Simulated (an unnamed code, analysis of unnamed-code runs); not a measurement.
# H centre (neutral interstitial F) in CaF2: hyperfine coupling against experiment, part 2 of 2

How near does this set-up come to the measured hyperfine coupling? Subject: H centre (neutral interstitial F) in CaF2. Set-up: PBE0 with 0.4 exact exchange, 96-site cell, PBE lattice, 420 eV, k: the zone centre alone, relaxed with the hybrid. The model is a cell of 96 host atoms with 1 F put in. The isotropic coupling follows from the spin density at the nucleus, the nuclear g-factor and the total spin. The share of exact exchange is raised towards the value that wide-gap hosts need.

unnamed code; PBE0 with 0.4 exact exchange, 96-site cell, PBE lattice, 420 eV, k: the zone centre alone, relaxed with the hybrid.

So far: Set-up; Relaxation, charge 0.

In doubt: the hybrid run may have settled on a false gap or state (step 2), so the values of those runs are not to be relied on.

**2. Relaxation, charge 0 (continued)**

Level of this step: plane-wave PAW DFT, PBE0 form with 0.4 exact exchange; relaxation of all atoms of a defect supercell (unnamed code).

Relaxation path:

```csv
step,energy less that of the first step (eV),largest force component (eV/Å)
1,0.0000,1.6019
2,-0.5032,0.7847
3,-0.6475,0.6402
4,-0.7453,0.3161
5,-0.7769,0.0548
6,-0.7769,0.0551
7,-0.7613,0.1813
8,-0.7851,0.0134
```

Relaxation step 7 was tried and not accepted.

The run keeps the 6 symmetry operations that it works with, so distortions that break them were not tested.

The atoms that moved most (Å):

| atom | dx | dy | dz | length |
| --- | --- | --- | --- | --- |
| F12 | -0.249 | -0.249 | -0.249 | 0.431 |
| F97 | -0.215 | -0.215 | -0.215 | 0.373 |
| F6 | -0.131 | 0.079 | 0.079 | 0.172 |
| F7 | 0.079 | -0.131 | 0.079 | 0.172 |
| F8 | 0.079 | 0.079 | -0.131 | 0.172 |
| F20 | 0.005 | 0.005 | -0.084 | 0.084 |
| F54 | -0.084 | 0.005 | 0.005 | 0.084 |
| F31 | 0.005 | -0.084 | 0.005 | 0.084 |

Neighbours of F97 at the end:

```csv
atom,distance (Å)
F12,1.907
F6,2.456
F7,2.456
F8,2.456
Ca16,2.581
Ca50,2.581
Ca27,2.581
F11,2.612
F10,2.612
F9,2.612
```

Read from the output:

```
free energy                           : -110932.9177 eV
total moment                          : 1 μB
integral of the absolute spin density : 1.155 μB
spin contamination                    : 0.007371
```

The relaxation ends 8.1 meV an atom lower, with a largest force component of 0.013 eV/Å.

**3. Contact spin densities**

The relaxed structure is kept, and the final numbers are taken at the final level and k-points.

This step: plane-wave PAW DFT, PBE0 form with 0.4 exact exchange; single point of a defect supercell.

Input file point/input.yaml:

```yaml
crystal:
  lattice:
    - [11.02087044, 0.0, 0.0]
    - [0.0, 11.02087044, 0.0]
    - [0.0, 0.0, 11.02087044]
  atoms:
    - { symbol: Ca, position: [0.001675238, 0.001675238, 0.001675238] }
    - { symbol: Ca, position: [0.000405029, 0.252418033, 0.252418033] }
[... 3 atom lines left out ...]
    - { symbol: F, position: [0.113090366, 0.38215026, 0.38215026] }
    - { symbol: F, position: [0.38215026, 0.113090366, 0.38215026] }
    - { symbol: F, position: [0.38215026, 0.38215026, 0.113090366] }
[... 3 atom lines left out ...]
    - { symbol: F, position: [0.370785227, 0.370785227, 0.370785227] }
[... 3 atom lines left out ...]
    - { symbol: Ca, position: [0.245402063, 0.245402063, 0.502302365] }
[... 3 atom lines left out ...]
    - { symbol: F, position: [0.375493444, 0.375493444, 0.617404323] }
[... 6 atom lines left out ...]
    - { symbol: Ca, position: [0.245402063, 0.502302365, 0.245402063] }
[... 3 atom lines left out ...]
    - { symbol: F, position: [0.375493444, 0.617404323, 0.375493444] }
[... 18 atom lines left out ...]
    - { symbol: Ca, position: [0.502302365, 0.245402063, 0.245402063] }
[... 3 atom lines left out ...]
    - { symbol: F, position: [0.617404323, 0.375493444, 0.375493444] }
[... 30 atom lines left out ...]
    - { symbol: Ca, position: [0.503898671, 0.503898671, 0.503898671] }
[... 11 atom lines left out ...]
    - { symbol: F, position: [0.27088841, 0.27088841, 0.27088841] }
basis:
  ecutwfc: 420
  xc_grid: 2
hamiltonian:
  xc: { preset: pbe0, exx: 0.4 }
kpoints:
  mp_grid: { grid: [1, 1, 1] }
magnetization:
  spin_polarized: true
  initial_magnetization: 1
  spin_locking: { lock_magnetization: hard }
scf:
  occupations: { method: fermi_dirac, width: 0.01 }
  max_iter: 120
output:
  forces: true
  efg: {}
  eigenvalues: true
checkpoint:
  read: "../relax.run"
```

On the command line:

```bash
dft run input.yaml --threads 4 --pin off --max-ram 14131MiB --backend cpu --events-out ev --progress --plain --runs-dir out
```

Numbers of over 12 decimals in the logs are rounded to 6 here.

Output:

```text
[...]
Crystal: 97 atoms, lattice volume = 1338.590 Å³
Basis set: ecut = 420 eV, 26145 PW (Γ), exchange–correlation on 150×150×150 points (8 copies of the dense FFT grid, shifted against one another)
Bands: 485, of which v1, the nominal top of the filled ones, is band 388 counted from 1 (387 counted from 0)
Symmetry: 6 space group operations
[...]
k-points: 1
[...]
Stability of the state it starts from, as read at its close in the collinear treatment: not read, because the functional holds exact exchange (a hybrid, or Hartree-Fock), whose exchange loop this test does not read (fock_operator); its run was given moments
[...]
Frozen-core exchange: fock
[...]
atom  12  F  V_zz =   +15.026761   η = 0.0000   by run symmetry: allowed
[...]
atom  16  Ca V_zz =    -0.735145   η = 0.3083   by run symmetry: allowed
[...]
atom  27  Ca V_zz =    -0.735145   η = 0.3083   by run symmetry: allowed
[...]
atom  31  F  V_zz =    -0.190479   η = 0.4864   by run symmetry: allowed
[...]
atom  50  Ca V_zz =    -0.735145   η = 0.3083   by run symmetry: allowed
[...]
atom  54  F  V_zz =    -0.190479   η = 0.4864   by run symmetry: allowed
[...]
atom  97  F  V_zz =   +38.367851   η = 0.0000   by run symmetry: allowed
[...]
--- Band table (eV) ---
[...]
[key lines of the parts left out:]
Magnetization: 1.0000 μB (388.0000 up, 387.0000 down)
Free energy (F): -110932.917722 eV
Fermi energy:    3.048603 (↑ 5.747251, ↓ 3.045829) eV
```

The job ended after 5.3 min (4 threads of Intel Xeon Platinum 8559C (Emerald Rapids), shared host; peak memory 5.8 GiB).

Reading the cycles: dr2 is the Hartree energy of the density residual (eV), the measure of convergence; HF is the Harris–Foulkes estimate of the energy, which meets the free energy F at convergence.

Numbers from this step:

```yaml
free_energy: -110932.9177 eV
total_moment: 1 μB
integral_of_the_absolute_spin_density: 1.155 μB
spin_contamination: 0.007371
```

The largest moments in the atoms' spheres: F97 0.66, F12 0.30, F5 0.01, F11 0.00, F9 0.00, F10 0.00 μB.

Isotropic hyperfine couplings from the contact spin densities (Fermi contact term with core polarisation, no dipolar part), the largest:

| atom | isotope | distance from the centre (Å) | contact spin density (e/Å³) | A (MHz) |
| --- | --- | --- | --- | --- |
| F12 | 19F | 0.73 | 1.09 | 679.4 |
| F97 | 19F | 1.18 | 0.802 | 500.2 |
| F5 | 19F | 3.91 | 0.0352 | 21.9 |
| F6 | 19F | 2.54 | -0.0171 | -10.7 |
| F7 | 19F | 2.54 | -0.0171 | -10.7 |
| F8 | 19F | 2.54 | -0.0171 | -10.7 |
| F9 | 19F | 3.32 | 0.00577 | 3.6 |
| F10 | 19F | 3.32 | 0.00577 | 3.6 |
| F11 | 19F | 3.32 | 0.00577 | 3.6 |
| F20 | 19F | 3.21 | 0.00430 | 2.7 |

**4. Results**

```yaml
19f_on_the_interstitial_side_contact_part: 500.2 MHz
19f_on_the_lattice_side_contact_part: 679.4 MHz
integral_of_the_absolute_spin_density: 1.16 μB
time_of_the_whole_chain: 65 min on 4 threads
```

19F on the interstitial side, contact part: computed 500.2 MHz, measured 644.6 MHz; 144.4 MHz (22 %) below the measurement. 19F on the lattice side, contact part: computed 679.4 MHz, measured 619.4 MHz; 60.1 MHz (10 %) above the measurement. Only the isotropic (Fermi contact) part is computed, with core polarisation; no vibrational averaging. Limits: the zone centre alone is a coarse sampling for this cell.

[Logs are printed without paths, hosts, clocks, repeated set-up lines and the standing remarks that a program may print on its own settings, such as how far it seeks lower states.]

[Hosts, paths, dates, database ids (printed as entryN), source tags and the programs' standing remarks are cut or masked in the printed files.]

[For some hosts the program warned that the k-mesh of the response run may be too coarse for force constants and the static dielectric constant; such warnings are not shown here.]
